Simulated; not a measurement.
### Quasi-harmonic thermodynamics of C (Diamond, Fd-3m)

The structure is cubic, space group Fd-3m (No. 227). Conventional cell: a = 3.532 Å, b = 3.532 Å, c = 3.532 Å, α = 90.00°, β = 90.00°, γ = 90.00°. C has 4 C at 1.53 Å nearest.

- method: DFT LDA, scalar-relativistic, plane waves, PAW
- program: unnamed code
- settings of one run: cutoff 487.2 eV, 6×6×6 k-mesh, fixed occupations, search for lower states off, highest temperature 1200 K, menu sort converge, 6×6×6 q-mesh, PAW set soft 2
- cost: 9 runs, 9.2 min in all on 4 threads of Arm Neoverse V1, shared host (the runs of this entry)
- notes: The program’s warnings: thermal expansion settings.
- settings of these figures: LDA, 487.2 eV, k 6×6×6, q 6×6×6
- volume expansion coefficient at 298 K: 3.093 1e-6/K
- C_P at 298 K: 6.163 J/mol-atom/K
- entropy at 298 K: 2.375 J/mol-atom/K
- isothermal bulk modulus at 298 K: 455.7 GPa
- Grüneisen parameter at 298 K: 0.7678
- volume at 298 K: 5.571 Å³/atom
- principal linear expansion coefficients at 298 K: 1.031, 1.031, 1.031 1e-6/K

Near room temperature C (Diamond) expands by 3.09 × 10⁻⁶/K in volume by LDA, with C_P = 6.16 J/(mol K) per mole of atoms and B_T = 456 GPa. C_P at room temperature is 25 % of the classical 3R an atom, so the stiffest modes are still partly frozen out.

[Hosts, paths, dates, database ids (printed as entryN), source tags and the programs' standing remarks are cut or masked in the printed files.]

[A step with changed settings may run another functional than the one named; its input shows which.]
